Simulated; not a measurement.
**V_P in BP (F-43m), charge −1**

One charge state (−1) of a vacancy in BP (F-43m), run in a cell of 54 host atoms with 1 P taken out.

Program: an electronic-structure code. Level of theory: plane-wave PAW DFT, r2SCAN; relaxation and single points of a defect supercell at fixed charge in a uniform background. Results are calculated unless marked as measured.

**1. The structure**

The cell holds 53 atoms: 27 B and 26 P. Cell: a = 9.479 Å, b = 9.479 Å, c = 9.479 Å, α = 60.0°, β = 60.0°, γ = 60.0°. It derives from BP (space group F-43m). Nearest the centre at fractional (0.250, 0.583, 0.583): B34 at 1.93 Å, B28 at 1.93 Å, B16 at 1.93 Å, B32 at 1.93 Å, P15 at 3.16 Å, P25 at 3.16 Å, P21 at 3.16 Å, P6 at 3.16 Å. The cell carries charge −1.

The host's dielectric constants go in as inputs: 9.31 for the electrons alone, 9.42 with the ions, computed on the host (DFPT, PBEsol, on the r2SCAN cell), and a cell off the functional's own equilibrium shifts the ionic part.

The relaxed host is scaled by −1.5 % along all axes; the dielectric constants are those of the unstrained host.

The cell's shortest repeat is 9.5 Å.

**2. Relaxation, r2SCAN**

Each atom starts 0.05 Å or so off its site in a random direction: a symmetric start keeps its symmetry, and would miss off-centre moves and Jahn–Teller distortions. Forces are taken on a 2×2×2 shifted mesh. The cell holds 1 electron more than the neutral one, with a uniform background that keeps it neutral on the whole.

Input file qm1.relax/input.yaml:

```yaml
crystal:
  lattice:
    - [0.0, 6.70248788, 6.70248788]
    - [6.70248788, 0.0, 6.70248788]
    - [6.70248788, 6.70248788, 0.0]
  atoms:
    - { symbol: B, position: [0.0, 0.0, 0.0] }
    - { symbol: P, position: [0.25, 0.25, 0.25] }
    - { symbol: B, position: [0.0, 0.0, 0.33333333] }
    - { symbol: P, position: [0.25, 0.25, 0.58333333] }
    - { symbol: B, position: [0.0, 0.0, 0.66666667] }
    - { symbol: P, position: [0.25, 0.25, 0.91666667] }
    - { symbol: B, position: [0.0, 0.33333333, 0.0] }
    - { symbol: P, position: [0.25, 0.58333333, 0.25] }
    - { symbol: B, position: [0.0, 0.33333333, 0.33333333] }
    - { symbol: B, position: [0.0, 0.33333333, 0.66666667] }
    - { symbol: P, position: [0.25, 0.58333333, 0.91666667] }
    - { symbol: B, position: [0.0, 0.66666667, 0.0] }
    - { symbol: P, position: [0.25, 0.91666667, 0.25] }
    - { symbol: B, position: [0.0, 0.66666667, 0.33333333] }
    - { symbol: P, position: [0.25, 0.91666667, 0.58333333] }
    - { symbol: B, position: [0.0, 0.66666667, 0.66666667] }
    - { symbol: P, position: [0.25, 0.91666667, 0.91666667] }
    - { symbol: B, position: [0.33333333, 0.0, 0.0] }
    - { symbol: P, position: [0.58333333, 0.25, 0.25] }
    - { symbol: B, position: [0.33333333, 0.0, 0.33333333] }
    - { symbol: P, position: [0.58333333, 0.25, 0.58333333] }
    - { symbol: B, position: [0.33333333, 0.0, 0.66666667] }
    - { symbol: P, position: [0.58333333, 0.25, 0.91666667] }
    - { symbol: B, position: [0.33333333, 0.33333333, 0.0] }
    - { symbol: P, position: [0.58333333, 0.58333333, 0.25] }
    - { symbol: B, position: [0.33333333, 0.33333333, 0.33333333] }
    - { symbol: P, position: [0.58333333, 0.58333333, 0.58333333] }
    - { symbol: B, position: [0.33333333, 0.33333333, 0.66666667] }
    - { symbol: P, position: [0.58333333, 0.58333333, 0.91666667] }
    - { symbol: B, position: [0.33333333, 0.66666667, 0.0] }
    - { symbol: P, position: [0.58333333, 0.91666667, 0.25] }
    - { symbol: B, position: [0.33333333, 0.66666667, 0.33333333] }
    - { symbol: P, position: [0.58333333, 0.91666667, 0.58333333] }
    - { symbol: B, position: [0.33333333, 0.66666667, 0.66666667] }
    - { symbol: P, position: [0.58333333, 0.91666667, 0.91666667] }
    - { symbol: B, position: [0.66666667, 0.0, 0.0] }
    - { symbol: P, position: [0.91666667, 0.25, 0.25] }
    - { symbol: B, position: [0.66666667, 0.0, 0.33333333] }
    - { symbol: P, position: [0.91666667, 0.25, 0.58333333] }
    - { symbol: B, position: [0.66666667, 0.0, 0.66666667] }
    - { symbol: P, position: [0.91666667, 0.25, 0.91666667] }
    - { symbol: B, position: [0.66666667, 0.33333333, 0.0] }
    - { symbol: P, position: [0.91666667, 0.58333333, 0.25] }
    - { symbol: B, position: [0.66666667, 0.33333333, 0.33333333] }
    - { symbol: P, position: [0.91666667, 0.58333333, 0.58333333] }
    - { symbol: B, position: [0.66666667, 0.33333333, 0.66666667] }
    - { symbol: P, position: [0.91666667, 0.58333333, 0.91666667] }
    - { symbol: B, position: [0.66666667, 0.66666667, 0.0] }
    - { symbol: P, position: [0.91666667, 0.91666667, 0.25] }
    - { symbol: B, position: [0.66666667, 0.66666667, 0.33333333] }
    - { symbol: P, position: [0.91666667, 0.91666667, 0.58333333] }
    - { symbol: B, position: [0.66666667, 0.66666667, 0.66666667] }
    - { symbol: P, position: [0.91666667, 0.91666667, 0.91666667] }
  host:
    repeats: [3, 3, 3]
    atoms:
      - { symbol: B, position: [0.0, 0.0, 0.0] }
      - { symbol: P, position: [0.75, 0.75, 0.75] }
total_charge: -1
basis:
  ecutwfc: 500
  xc_grid: 2
hamiltonian:
  xc: r2scan
  pseudopotentials: { kind: paw, paw: { folder: soft_1 } }
kpoints:
  mp_grid: { grid: [2, 2, 2], shift: [0.5, 0.5, 0.5] }
scf:
  occupations: { method: fixed }
  max_iter: 60
output:
  forces: true
  charged_corrections:
    epsilon: 9.31
    static_epsilon: 9.42
    defect_position: [0.25, 0.583333, 0.583333]
relax:
  f_tol: 0.02
  max_steps: 80
  random_displacement: { amplitude: 0.05, seed: 741 }
checkpoint:
  write: "../qm1.relax.run"
  compress: false
  write_wavefunctions: true
  write_every: 100000
```

The run is started by

```console
$ dft run input.yaml --threads 4 --pin off --max-ram 7536MiB --backend cpu --events-out ev --progress --plain --runs-dir out
```

Numbers of over 12 decimals in the logs are rounded to 6 here.

The program printed:

```text
[... repeated set-up lines and file paths are left out, and long positions are rounded to six places ...]
Engine: dft, aarch64-unknown-linux-gnu
Pseudopotentials: kind: paw
Pseudopotential: B, paw, valence charge 3, recommended cutoff 500 eV (meta_gga), soft_1/B.paw
Pseudopotential: P, paw, valence charge 5, recommended cutoff 500 eV (meta_gga), soft_1/P.paw
Functional definition: r2SCAN
  parameter k0 = 0.174
  parameter k1 = 0.065
  parameter a1 = 4.9479
  exchange = r2scan_x(k0 = k0, k1 = k1, a1 = a1)
  correlation = r2scan_c
Crystal: 53 atoms, lattice volume = 602.196 Å³
Basis set: ecut = 500 eV, 15353 PW (Γ), exchange–correlation on 144×144×144 points (8 copies of the dense FFT grid, shifted against one another)
Bands: 159, of which v1, the nominal top of the filled ones, is band 106 counted from 1 (105 counted from 0)
Symmetry: 1 space group operations
k-points: 4 of 8 (time reversal used)
Non-local potential: B, projectors of the file, l = 0: 2, l = 1: 2, l = 2: 1
Non-local potential: P, projectors of the file, l = 0: 2, l = 1: 2, l = 2: 1
PAW form: soft (Blöchl's): semilocal exchange-correlation on the pseudo side does not see the compensation charge
PAW frozen core: B, regenerated for the run's functional (the file was generated under x = pbe(κ = 0.804, μ = 0.219515), c = pbe(β = 0.066725))
PAW frozen core: P, regenerated for the run's functional (the file was generated under x = pbe(κ = 0.804, μ = 0.219515), c = pbe(β = 0.066725))
PAW one-centre angular grid: B, 302 points (default); XC on 223 of its mesh's 2233 points in the sphere
PAW one-centre angular grid: P, 302 points (default); XC on 160 Gauss nodes
Initial density: superposition of atomic densities (chi_scale 0.1, normalization cell, long waves kept (reshape's long-wave potential 0.02 eV rms))
Initial wavefunctions: pseudopotential atomic-orbital guess
Functional: x = r2scan, c = r2scan; τ floored in thin density (d = 2e-4 eV/Å³)
SCF iter   1: F=—  HF=-23983.707074 eV  |F-HF|=—  |Δ(HF+E_count)|=         —  Δρ=9.05e-2  dr2=5.24e1  dr2_τ=6.28e0  ethr=3.10e-3  ⟨swp⟩=5.0  Hψ=2278  notcnv=0  defer=199
preconditioner: auto → Resta (q_TF=auto, 2.293 Å⁻¹)  ε∞=4.5  [insulator: Δε(μ)=0.194 eV  Ē_g=11.822 eV  n_scr=112 (ndim 8)  ℏωp=22.0 eV  f_vac=0.000  ε∞_Penn≈4.5]
SCF iter   2: F=—  HF=-23973.930237 eV  |F-HF|=—  |Δ(HF+E_count)|=    9.78e0  Δρ=4.50e-2  dr2=1.16e1  dr2_τ=2.51e-1  ethr=3.10e-3  ⟨swp⟩=3.0  Hψ=1122  notcnv=0  defer=203
SCF iter   3: F=—  HF=-23972.637850 eV  |F-HF|=—  |Δ(HF+E_count)|=    1.29e0  Δρ=8.32e-3  dr2=4.49e-1  dr2_τ=1.56e-2  ethr=3.10e-3  ⟨swp⟩=2.0  Hψ=787  notcnv=0  defer=197
SCF iter   4: F=—  HF=-23972.679300 eV  |F-HF|=—  |Δ(HF+E_count)|=   4.14e-2  Δρ=1.77e-3  dr2=2.47e-2  dr2_τ=1.19e-3  ethr=2.12e-4  ⟨swp⟩=2.8  Hψ=860  notcnv=0  defer=203
SCF iter   5: F=—  HF=-23972.682200 eV  |F-HF|=—  |Δ(HF+E_count)|=   2.90e-3  Δρ=7.67e-4  dr2=7.49e-3  dr2_τ=2.88e-4  ethr=1.17e-5  ⟨swp⟩=3.2  Hψ=754  notcnv=0  defer=204
SCF iter   6: F=—  HF=-23972.681627 eV  |F-HF|=—  |Δ(HF+E_count)|=   5.73e-4  Δρ=1.35e-4  dr2=1.75e-4  dr2_τ=8.76e-6  ethr=3.53e-6  ⟨swp⟩=3.0  Hψ=962  notcnv=0  defer=204
SCF iter   7: F=—  HF=-23972.681668 eV  |F-HF|=—  |Δ(HF+E_count)|=   4.15e-5  Δρ=5.13e-5  dr2=2.91e-5  dr2_τ=1.06e-6  ethr=8.26e-8  ⟨swp⟩=2.5  Hψ=792  notcnv=0  defer=204
SCF iter   8: F=-23972.681674 eV  HF=-23972.681673 eV  |F-HF|=1.19e-6  |Δ(HF+E_count)|=   4.56e-6  Δρ=1.60e-5  dr2=2.28e-6  dr2_τ=8.63e-8  ethr=4.72e-9  ⟨swp⟩=6.0  Hψ=1909  notcnv=0
SCF 1 converged in 8 iterations: F = -23972.681674 eV  dr2 = 2.28e-6
  greatest PAW one-centre occupation: 0.768 electrons in one spin orbital (limit 2), on the P atom at site 34 (counted from 0), in its partial waves of l = 0
relax step   1: F+E_penalty+E_count = -23972.68167390 eV  Δ(F+E_penalty+E_count) = +0.000e0 eV  max|allowed force component| = 2.099e0 eV/Å  Δτ_max = 0.0000 Å  (8 SCF iters, dr2 threshold 1.00e-5 eV, accepted)
[... the SCF cycles and remarks between the steps are left out from here to the last step ...]
relax step   2: F+E_penalty+E_count = -23974.12304031 eV  Δ(F+E_penalty+E_count) = -1.441e0 eV  max|allowed force component| = 1.195e0 eV/Å  Δτ_max = 0.0846 Å  (5 SCF iters, dr2 threshold 1.00e-4 eV, accepted)
relax step   3: F+E_penalty+E_count = -23974.36897002 eV  Δ(F+E_penalty+E_count) = -2.459e-1 eV  max|allowed force component| = 4.244e-1 eV/Å  Δτ_max = 0.2000 Å  (5 SCF iters, dr2 threshold 8.93e-5 eV, accepted)
relax step   4: F+E_penalty+E_count = -23974.53141954 eV  Δ(F+E_penalty+E_count) = -1.624e-1 eV  max|allowed force component| = 9.132e-2 eV/Å  Δτ_max = 0.1429 Å  (6 SCF iters, dr2 threshold 2.27e-5 eV, accepted)
relax step   5: F+E_penalty+E_count = -23974.53001919 eV  Δ(F+E_penalty+E_count) = +1.400e-3 eV  max|allowed force component| = 1.186e-1 eV/Å  Δτ_max = 0.0743 Å  (6 SCF iters, dr2 threshold 5.21e-7 eV, rejected (line search))
relax step   6: F+E_penalty+E_count = -23974.53437734 eV  Δ(F+E_penalty+E_count) = -2.958e-3 eV  max|allowed force component| = 5.317e-2 eV/Å  Δτ_max = 0.0321 Å  (6 SCF iters, accepted)
SCF iter   1: F=—  HF=-23974.535185 eV  |F-HF|=—  |Δ(HF+E_count)|=         —  Δρ=2.03e-4  dr2=4.37e-4  dr2_τ=1.17e-4  ethr=1.20e-6  ⟨swp⟩=5.0  Hψ=1280  notcnv=0  defer=204
SCF iter   2: F=—  HF=-23974.535140 eV  |F-HF|=—  |Δ(HF+E_count)|=   4.48e-5  Δρ=9.97e-5  dr2=6.39e-5  dr2_τ=9.75e-7  ethr=2.06e-7  ⟨swp⟩=3.0  Hψ=966  notcnv=0  defer=204
SCF iter   3: F=—  HF=-23974.534935 eV  |F-HF|=—  |Δ(HF+E_count)|=   2.05e-4  Δρ=2.56e-5  dr2=3.61e-6  dr2_τ=2.34e-7  ethr=3.02e-8  ⟨swp⟩=2.0  Hψ=724  notcnv=0  defer=203
SCF iter   4: F=—  HF=-23974.534935 eV  |F-HF|=—  |Δ(HF+E_count)|=   1.10e-7  Δρ=7.28e-6  dr2=5.03e-7  dr2_τ=2.46e-8  ethr=1.70e-9  ⟨swp⟩=2.5  Hψ=775  notcnv=0  defer=203
SCF iter   5: F=-23974.534935 eV  HF=-23974.534935 eV  |F-HF|=8.88e-10  |Δ(HF+E_count)|=   3.38e-8  Δρ=2.34e-6  dr2=4.24e-8  dr2_τ=1.65e-9  ethr=4.72e-11  ⟨swp⟩=6.0  Hψ=2026  notcnv=0
SCF 7 converged in 5 iterations: F = -23974.534935 eV  dr2 = 4.24e-8
relax step   7: F+E_penalty+E_count = -23974.53493498 eV  Δ(F+E_penalty+E_count) = -5.576e-4 eV  max|allowed force component| = 4.107e-3 eV/Å  Δτ_max = 0.0027 Å  (5 SCF iters, accepted)
NSCF: frozen V_eff on 4 k-points
the band table was solved once a step of the walk had ended and its energy, with any forces and stress, was formed, with the checks that follow a solve (3863 applications of the Hamiltonian). They found nothing against the state; [...]
iter 1 solved again at ethr=2.00e-11 eV; its pass at ethr=3.10e-3 eV (dr2=4.24e-8 eV) is discarded
SCF iter   1: F=—  HF=-23974.534935 eV  |F-HF|=—  |Δ(HF+E_count)|=         —  Δρ=2.34e-6  dr2=4.24e-8  dr2_τ=1.65e-9  ethr=2.00e-11  ⟨swp⟩=1.0  Hψ=1768  notcnv=0
SCF iter   2: F=-23974.534935 eV  HF=-23974.534935 eV  |F-HF|=4.52e-9  |Δ(HF+E_count)|=   6.12e-9  Δρ=1.35e-6  dr2=1.19e-8  dr2_τ=2.70e-10  ethr=2.00e-11  ⟨swp⟩=4.0  Hψ=1420  notcnv=0
SCF 8 converged in 2 iterations: F = -23974.534935 eV  dr2 = 1.19e-8
NSCF: frozen V_eff on 4 k-points
the band table was solved once a step of the walk had ended and its energy, with any forces and stress, was formed, with the checks that follow a solve (2430 applications of the Hamiltonian). They found nothing against the state; [...]
SCF converged after 2 iterations
Free energy (F): -23974.534935 eV
Harris-Foulkes:  -23974.534935 eV  (|F-HF|=4.52e-9)
Internal energy: -23974.534935 eV  (E = F + TS)
E sigma→0 (E₀):  -23974.534935 eV
Fermi energy:    10.803458 eV
--- Per-component energies (eV) ---
  E_band       = 530.996578
  E_kinetic    = 3253.471152
  E_local      = -1723.304793  (includes V_loc(G=0)·N_el)
  E_nonlocal   = 1027.650008
  E_hartree    = 512.346733
  E_xc         = -2697.026492
  E_vxc        = -2912.377353  (∫ρ·V_xc dr)
  E_paw        = -16869.403287  (= ΣΔE_a)
  E_vpaw       = -271.655829  (= ΣTr[D̂ρ^β])
  E_aug_tail   = 0.000008  (compensation charges beyond the density's cutoff)
  E_vtau       = 132.519781  (kinetic-family band-sum trace: ∫τ·v_τ [+ j·A + Jᵃ·Aᵃ] dr)
  E_ewald      = -7475.408425
  E_core_change = -2.859838  (= ΣΔE_core)
  E_smearing   = -0.000000  (= −TS)
  E_closure    = 0.000000  (closes the sum)
  E_deformation_potential = -16.596103  (in the stress; not in F)
  Σ components = -23974.534935   (vs F -23974.534935, Δ=0.00e0)
--- Forces (eV/Å), atoms counted from 1 ---
  atom   1  B     -0.00078849    -0.00069299    -0.00066014
  atom   2  P     -0.00176753     0.00070805     0.00163627
  [... 3 atoms left out ...]
  atom   6  P     -0.00150117     0.00297956     0.00131087
  [... 4 atoms left out ...]
  atom  11  P     -0.00190320    -0.00020373     0.00011761
  [... 1 atom left out ...]
  atom  13  P     -0.00094453     0.00101317     0.00187861
  [... 1 atom left out ...]
  atom  15  P     -0.00139363    -0.00022203    -0.00060187
  atom  16  B     -0.00055961     0.00126535     0.00114903
  [... 10 atoms left out ...]
  atom  27  P     -0.00055970     0.00045165    -0.00145672
  atom  28  B      0.00182909    -0.00175411     0.00246109
  [... 3 atoms left out ...]
  atom  32  B      0.00032103     0.00193889    -0.00103492
  [... 1 atom left out ...]
  atom  34  B     -0.00100031     0.00061335    -0.00009401
  [... 16 atoms left out ...]
  atom  51  P      0.00226680     0.00088942    -0.00042632
  [... 2 atoms left out ...]
  max |Σ_I F_I| component: 1.44e-3 eV/Å
--- Charged-cell corrections in eV (Makov–Payne, q = -1.000 e, ε = 9.420) ---
  F (periodic)     = -23974.534935  (uncorrected; the corrections below are reported, never added to it)
  E_corr1          = +0.261415  (monopole, q²α_M/2εL)
  F Makov-Payne    = -23974.273520  (F + E_corr1; no measured alignment; for a localised charge, not one spread in a band: unchecked)
  no potential alignment in this run, which stands beside a crystal: run the host's input off dft write-host-input, and read the two finished runs by dft place-levels (neither reads a slab, a wire or a sheet, whose cell leaves a vacuum)
--- Band table (eV) ---
  k-point 0: bands = ["-7.0515", "-5.9882", "-5.3394", "-5.3393", [... 151 left out ...] "15.8073", "16.1853", "16.1854", "16.4068"]
  k-point 1: bands = ["-6.7058", "-6.3390", "-5.9813", "-5.6694", [... 151 left out ...] "15.8910", "16.0398", "16.0420", "16.2308"]
  [... further k-points left out ...]
--- Relaxed structure (7 steps of the walk, 6 accepted, 0 SCFs on fresh bases) ---
  F+E_penalty+E_count = -23974.53493498 eV   max|allowed force component| = 4.107e-3 eV/Å
  atoms:
    - { symbol: B, position: [-0.000835, -8.088330936691031e-5, -0.000179] }
    - { symbol: P, position: [0.249384, 0.249604, 0.249518] }
    [... 3 atoms left out ...]
    - { symbol: P, position: [0.249134, 0.253907, 0.912394] }
    [... 4 atoms left out ...]
    - { symbol: P, position: [0.249479, 0.583391, 0.913803] }
    [... 1 atom left out ...]
    - { symbol: P, position: [0.249146, 0.912480, 0.253816] }
    [... 1 atom left out ...]
    - { symbol: P, position: [0.249483, 0.913891, 0.583297] }
    - { symbol: B, position: [-0.008397, 0.668740, 0.668643] }
    [... 10 atoms left out ...]
    - { symbol: P, position: [0.579990, 0.583396, 0.583289] }
    - { symbol: B, position: [0.334858, 0.325420, 0.668675] }
    [... 3 atoms left out ...]
    - { symbol: B, position: [0.334835, 0.668757, 0.325388] }
    [... 1 atom left out ...]
    - { symbol: B, position: [0.338558, 0.672470, 0.672374] }
    [... 16 atoms left out ...]
    - { symbol: P, position: [0.920015, 0.912468, 0.582952] }
    [... 2 atoms left out ...]
```

It took 2.5 min on 4 threads of Arm Neoverse V2, shared host; peak memory 2.8 GiB; 9.7 min of CPU time.

The steps of the relaxation:

```
step  energy less that of the first step (eV)  largest force component (eV/Å)
   1                                   0.0000                          2.0993
   2                                  -1.4414                          1.1955
   3                                  -1.6873                          0.4244
   4                                  -1.8497                          0.0913
   5                                  -1.8483                          0.1186
   6                                  -1.8527                          0.0532
   7                                  -1.8533                          0.0041
```

Relaxation step 5 was tried and not accepted.

The atoms that moved most (Å, from the sites as typed, ahead of the random displacement, the mean shift of all atoms taken out):

```
atom      dx      dy      dz  length
 B34   0.079   0.079   0.079   0.137
 B28  -0.038   0.029  -0.038   0.061
 B32  -0.037  -0.038   0.029   0.061
 B16   0.029  -0.037  -0.037   0.060
 P47  -0.029  -0.001   0.026   0.039
 P25   0.026  -0.001  -0.029   0.039
 P51  -0.029   0.025  -0.001   0.039
 P21   0.025  -0.029  -0.001   0.038
```

The largest force component ends at 0.0041 eV/Å, within the tolerance of 0.02 eV/Å. The energy fell by 1.85 eV, counted from the randomly displaced start.

The atoms nearest to the centre after the run:

```
atom  distance (Å)
 B28         1.996
 B32         1.996
 B16         2.000
 B34         2.064
 P21         3.119
 P25         3.119
  P6         3.121
 P13         3.122
 P47         3.123
 P51         3.124
 P27         3.128
 P11         3.130
 P15         3.131
  P4         3.132
  P8         3.132
 P45         3.134
```

(Part 1 of 2 ends here.)

[Logs are printed without paths, hosts, clocks, repeated set-up lines and the standing remarks that a program may print on its own settings, such as how far it seeks lower states.]

[Hosts, paths, dates, database ids (printed as entryN), source tags and the programs' standing remarks are cut or masked in the printed files.]

[A defect's name tells the site on which it was built; relaxed atoms can leave that site.]

[For some hosts the program warned that the k-mesh of the response run may be too coarse for force constants and the static dielectric constant; such warnings are not shown here.]
